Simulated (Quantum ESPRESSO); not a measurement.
# Magnetic state of La2PdO4 from several starts

Does La2PdO4 prefer parallel or opposed moments, or none?

Calculated with Quantum ESPRESSO 7.5; PBE with U = 2 eV on Pd d (ortho-atomic projectors); plane waves with GBRV 1.5 PBE potentials, no spin-orbit coupling.

Most raw output is cut from this account.

**1. The starting structure**

Symmetry: I4/mmm, No. 139, tetragonal system. Conventional cell: a = 4.055 Å, b = 4.055 Å, c = 12.620 Å, α = 90.00°, β = 90.00°, γ = 90.00°. Nearest to La lie 8 O at 2.39 to 2.77 Å. Pd has 4 O at 2.03 Å nearest. O has 2 Pd at 2.03 Å and 4 La at 2.77 Å nearest. Nearest to O lie 4 La at 2.39 Å. Farther neighbours and most contacts between anions are not listed.

Coordinates:

```cif
data_structure
_symmetry_space_group_name_H-M 'P 1'
_symmetry_Int_Tables_number 1
_cell_length_a 6.9309
_cell_length_b 6.9309
_cell_length_c 6.9309
_cell_angle_alpha 145.981
_cell_angle_beta 145.981
_cell_angle_gamma 48.875
_cell_volume 103.76
loop_
_atom_site_label
_atom_site_type_symbol
_atom_site_fract_x
_atom_site_fract_y
_atom_site_fract_z
_atom_site_occupancy
La1 La 0.35100 0.35100 0.00000 1
La2 La 0.64900 0.64900 0.00000 1
Pd3 Pd 0.00000 0.00000 0.00000 1
O4 O 0.50000 0.00000 0.50000 1
O5 O 0.00000 0.50000 0.50000 1
O6 O 0.75000 0.25000 0.50000 1
O7 O 0.25000 0.75000 0.50000 1
```

The cell comes from the Crystallography Open Database.

**2. Run 1 (ferro +)**

The signs are those of the starting moments on the seeded atoms, the atoms that are given a moment.

Input file pw.in:

```
&CONTROL
  calculation = 'scf'
  prefix = 'pwscf'
  outdir = './tmp'
  pseudo_dir = './pseudo'
  disk_io = 'nowf'
/
&SYSTEM
  ibrav = 0
  celldm(1) = 8
  nat = 7
  ntyp = 3
  ecutwfc = 40
  ecutrho = 280
  nbnd = 43
  occupations = 'smearing'
  smearing = 'fd'
  degauss = 0.00367493
  nspin = 2
  starting_magnetization(1) = 0
  starting_magnetization(2) = 0.0625
  starting_magnetization(3) = 0
/
&ELECTRONS
  conv_thr = 1.4d-08
  electron_maxstep = 150
  mixing_beta = 0.3
/
ATOMIC_SPECIES
La    138.9055 la_pbe_v1.uspp.F.UPF
Pd    106.4200 pd_pbe_v1.4.uspp.F.UPF
O      15.9990 o_pbe_v1.2.uspp.F.UPF
CELL_PARAMETERS alat
  -0.4789274647098    0.4789274647098    1.4905214807986
   0.4789274647098   -0.4789274647098    1.4905214807986
   0.4789274647098    0.4789274647098   -1.4905214807986
ATOMIC_POSITIONS crystal
La      0.3510000000    0.3510000000    0.0000000000
La      0.6490000000    0.6490000000    0.0000000000
Pd      0.0000000000    0.0000000000    0.0000000000
O       0.5000000000    0.0000000000    0.5000000000
O       0.0000000000    0.5000000000    0.5000000000
O       0.7500000000    0.2500000000    0.5000000000
O       0.2500000000    0.7500000000    0.5000000000
K_POINTS automatic
8 8 8 0 0 0
HUBBARD {ortho-atomic}
U Pd-4d 2.0000
```

Run with:

```console
$ OMP_NUM_THREADS=1 mpirun -n 4 pw.x -nk 4 -in pw.in > pw.out
```

The job ended after 7 min (4 MPI ranks of Arm Neoverse V1, shared host; peak memory 1.2 GiB; 28 min of CPU time).

Spin moment in the atom's sphere by atom:

| atom | spin moment in the atom's sphere (μB) |
| --- | --- |
| La1 | 0.0000 |
| La2 | 0.0000 |
| Pd3 | 0.0003 |
| O4 | 0.0003 |
| O5 | 0.0003 |
| O6 | 0.0000 |
| O7 | 0.0000 |

Read from the output:

* smearing term TS: 0.02055 eV
* magnetization: 0 μB
* absolute magnetization: 0 μB
* final state: non-magnetic

**3. Run 2, typed as antiferro q=(0,0,1/2) +−**

This order needs a doubled cell of 14 atoms. The wavevector q is in fractions of the reciprocal vectors of the crystal's primitive cell, as the cells of these inputs are built from it; moments change sign between cells as cos(2π q·R).

Input file pw.in:

```
&CONTROL
  calculation = 'scf'
  prefix = 'pwscf'
  outdir = './tmp'
  pseudo_dir = './pseudo'
  disk_io = 'nowf'
/
&SYSTEM
  ibrav = 0
  celldm(1) = 8
  nat = 14
  ntyp = 4
  ecutwfc = 40
  ecutrho = 280
  nbnd = 80
  occupations = 'smearing'
  smearing = 'fd'
  degauss = 0.00367493
  nspin = 2
  starting_magnetization(1) = 0
  starting_magnetization(2) = 0.0625
  starting_magnetization(3) = -0.0625
  starting_magnetization(4) = 0
/
&ELECTRONS
  conv_thr = 2.8d-08
  electron_maxstep = 150
  mixing_beta = 0.3
/
ATOMIC_SPECIES
La    138.9055 la_pbe_v1.uspp.F.UPF
Pd1   106.4200 pd_pbe_v1.4.uspp.F.UPF
Pd2   106.4200 pd_pbe_v1.4.uspp.F.UPF
O      15.9990 o_pbe_v1.2.uspp.F.UPF
CELL_PARAMETERS alat
  -0.4789274647098    0.4789274647098    1.4905214807986
   0.4789274647098   -0.4789274647098    1.4905214807986
   0.9578549294197    0.9578549294197   -2.9810429615972
ATOMIC_POSITIONS crystal
La      0.3510000000    0.3510000000    0.0000000000
La      0.3510000000    0.3510000000    0.5000000000
La      0.6490000000    0.6490000000    0.0000000000
La      0.6490000000    0.6490000000    0.5000000000
Pd1     0.0000000000    0.0000000000    0.0000000000
Pd2     0.0000000000    0.0000000000    0.5000000000
O       0.5000000000    0.0000000000    0.2500000000
O       0.5000000000    0.0000000000    0.7500000000
O       0.0000000000    0.5000000000    0.2500000000
O       0.0000000000    0.5000000000    0.7500000000
O       0.7500000000    0.2500000000    0.2500000000
O       0.7500000000    0.2500000000    0.7500000000
O       0.2500000000    0.7500000000    0.2500000000
O       0.2500000000    0.7500000000    0.7500000000
K_POINTS automatic
8 8 4 0 0 0
HUBBARD {ortho-atomic}
U Pd1-4d 2.0000
U Pd2-4d 2.0000
```

Wall time 25 min (4 MPI ranks); peak memory 2.6 GiB.

Spin moment in the atom's sphere by atom:

| atom | spin moment in the atom's sphere (μB) |
| --- | --- |
| La1 | 0.0000 |
| La2 | 0.0000 |
| La3 | 0.0000 |
| La4 | 0.0000 |
| Pd5 | 0.0001 |
| Pd6 | 0.0000 |
| O7 | 0.0000 |
| O8 | 0.0000 |
| O9 | 0.0000 |
| O10 | 0.0000 |
| O11 | 0.0000 |
| O12 | 0.0000 |
| O13 | 0.0000 |
| O14 | 0.0000 |

Read from the output:

* smearing term TS: 0.04109 eV
* magnetization: 0 μB
* absolute magnetization: 0 μB
* final state: non-magnetic

**4. Start 3: antiferro q=(0,1/2,0) +−**

The cell is doubled to 14 atoms to hold this order.

Input file pw.in:

```
&CONTROL
  calculation = 'scf'
  prefix = 'pwscf'
  outdir = './tmp'
  pseudo_dir = './pseudo'
  disk_io = 'nowf'
/
&SYSTEM
  ibrav = 0
  celldm(1) = 8
  nat = 14
  ntyp = 4
  ecutwfc = 40
  ecutrho = 280
  nbnd = 80
  occupations = 'smearing'
  smearing = 'fd'
  degauss = 0.00367493
  nspin = 2
  starting_magnetization(1) = 0
  starting_magnetization(2) = 0.0625
  starting_magnetization(3) = -0.0625
  starting_magnetization(4) = 0
/
&ELECTRONS
  conv_thr = 2.8d-08
  electron_maxstep = 150
  mixing_beta = 0.3
/
ATOMIC_SPECIES
La    138.9055 la_pbe_v1.uspp.F.UPF
Pd1   106.4200 pd_pbe_v1.4.uspp.F.UPF
Pd2   106.4200 pd_pbe_v1.4.uspp.F.UPF
O      15.9990 o_pbe_v1.2.uspp.F.UPF
CELL_PARAMETERS alat
  -0.4789274647098    0.4789274647098    1.4905214807986
   0.9578549294197   -0.9578549294197    2.9810429615972
   0.4789274647098    0.4789274647098   -1.4905214807986
ATOMIC_POSITIONS crystal
La      0.3510000000    0.1755000000    0.0000000000
La      0.3510000000    0.6755000000    0.0000000000
La      0.6490000000    0.3245000000    0.0000000000
La      0.6490000000    0.8245000000    0.0000000000
Pd1     0.0000000000    0.0000000000    0.0000000000
Pd2     0.0000000000    0.5000000000    0.0000000000
O       0.5000000000    0.0000000000    0.5000000000
O       0.5000000000    0.5000000000    0.5000000000
O       0.0000000000    0.2500000000    0.5000000000
O       0.0000000000    0.7500000000    0.5000000000
O       0.7500000000    0.1250000000    0.5000000000
O       0.7500000000    0.6250000000    0.5000000000
O       0.2500000000    0.3750000000    0.5000000000
O       0.2500000000    0.8750000000    0.5000000000
K_POINTS automatic
8 4 8 0 0 0
HUBBARD {ortho-atomic}
U Pd1-4d 2.0000
U Pd2-4d 2.0000
```

Elapsed: 40 min, on 4 MPI ranks; peak memory 3 GiB; 2.7 h of CPU time.

Spin moment in the atom's sphere by atom:

| atom | spin moment in the atom's sphere (μB) |
| --- | --- |
| La1 | 0.0000 |
| La2 | 0.0000 |
| La3 | 0.0000 |
| La4 | 0.0000 |
| Pd5 | 0.0002 |
| Pd6 | -0.0002 |
| O7 | 0.0004 |
| O8 | -0.0004 |
| O9 | 0.0000 |
| O10 | 0.0000 |
| O11 | 0.0000 |
| O12 | 0.0000 |
| O13 | 0.0000 |
| O14 | 0.0000 |

This step gave:

* smearing term TS: 0.04109 eV
* magnetization: 0 μB
* absolute magnetization: 0 μB
* final state: non-magnetic

**5. Start 4: no spin polarisation**

Input file pw.in:

```
&CONTROL
  calculation = 'scf'
  prefix = 'pwscf'
  outdir = './tmp'
  pseudo_dir = './pseudo'
  disk_io = 'nowf'
/
&SYSTEM
  ibrav = 0
  celldm(1) = 8
  nat = 7
  ntyp = 3
  ecutwfc = 40
  ecutrho = 280
  nbnd = 42
  occupations = 'smearing'
  smearing = 'fd'
  degauss = 0.00367493
/
&ELECTRONS
  conv_thr = 1.4d-08
  electron_maxstep = 150
  mixing_beta = 0.3
/
ATOMIC_SPECIES
La    138.9055 la_pbe_v1.uspp.F.UPF
Pd    106.4200 pd_pbe_v1.4.uspp.F.UPF
O      15.9990 o_pbe_v1.2.uspp.F.UPF
CELL_PARAMETERS alat
  -0.4789274647098    0.4789274647098    1.4905214807986
   0.4789274647098   -0.4789274647098    1.4905214807986
   0.4789274647098    0.4789274647098   -1.4905214807986
ATOMIC_POSITIONS crystal
La      0.3510000000    0.3510000000    0.0000000000
La      0.6490000000    0.6490000000    0.0000000000
Pd      0.0000000000    0.0000000000    0.0000000000
O       0.5000000000    0.0000000000    0.5000000000
O       0.0000000000    0.5000000000    0.5000000000
O       0.7500000000    0.2500000000    0.5000000000
O       0.2500000000    0.7500000000    0.5000000000
K_POINTS automatic
8 8 8 0 0 0
HUBBARD {ortho-atomic}
U Pd-4d 2.0000
```

Wall time 2.8 min (4 MPI ranks); peak memory 0.96 GiB.

Residual by cycle:

cycle, log10 residual and a bar from the least value:
```
        1        1.8 ##############################
        2        1.3 ############################
        4       -0.1 #######################
        5       -0.5 #####################
        6       -1.3 ###################
        7       -2.2 ###############
        9       -3.0 ############
       10       -4.1 ########
       11       -4.5 #######
       12       -4.6 #######
       14       -5.6 ###
       15       -6.4
```

The run was cut off at its time limit.

After 15 cycles the residual stands at 4.1e-7.

**6. Energies of the orders**

An order is kept where moments of 0.15 μB or more survive with the typed signs; meshes match where a doubled cell samples the same k points as the first cell.

Orders:

| start | final state | typed order kept | energy over the lowest (meV a seeded atom) | largest site moment (μB) | net moment (μB a cell of the first run) | mesh matched | CPU time (s) |
| --- | --- | --- | --- | --- | --- | --- | --- |
| ferro + | non-magnetic | no | 0 | 0 | 8.42e-4 | yes | 1673 |
| antiferro q=(0,0,1/2) +- | non-magnetic | no | 0 | 0 | 0 | yes | 5934 |
| antiferro q=(0,1/2,0) +- | non-magnetic | no | 0 | 0 | 0 | yes | 9588 |

**7. Occupations of the corrected shells in the lowest state**

Occupations of the Hubbard shells:

| block | type | shell | spin | electrons | occupation numbers |
| --- | --- | --- | --- | --- | --- |
| 5 | Pd1 | 4d | up | 4.375 | 0.506 0.928 0.977 0.977 0.987 |
| 5 | Pd1 | 4d | down | 4.375 | 0.506 0.928 0.977 0.977 0.987 |
| 6 | Pd2 | 4d | up | 4.375 | 0.506 0.928 0.977 0.977 0.987 |
| 6 | Pd2 | 4d | down | 4.375 | 0.506 0.928 0.977 0.977 0.987 |

**8. Results**

| Quantity | Value |
| --- | --- |
| lowest state found | non-magnetic (from ferro +, antiferro q=(0,0,1/2) +- and antiferro q=(0,1/2,0) +-) |
| largest site moment | 0 μB |

The lowest state carries no moment, and no start kept one. This is the lowest of 3 collinear or spinless starts, no proof of the ground state. 1 further start did not converge.

[Logs and program files are shortened in this print: banners, set-up blocks, solver, clock and traceback lines can be left out without a mark of their own.]

[Logs are printed without paths, hosts, clocks, repeated set-up lines and the standing remarks that a program may print on its own settings, such as how far it seeks lower states.]

[Hosts, paths, dates, database ids (printed as entryN), source tags and the programs' standing remarks are cut or masked in the printed files.]

[Where a cell is said to come from a database of computed structures, the database is the Materials Project.]
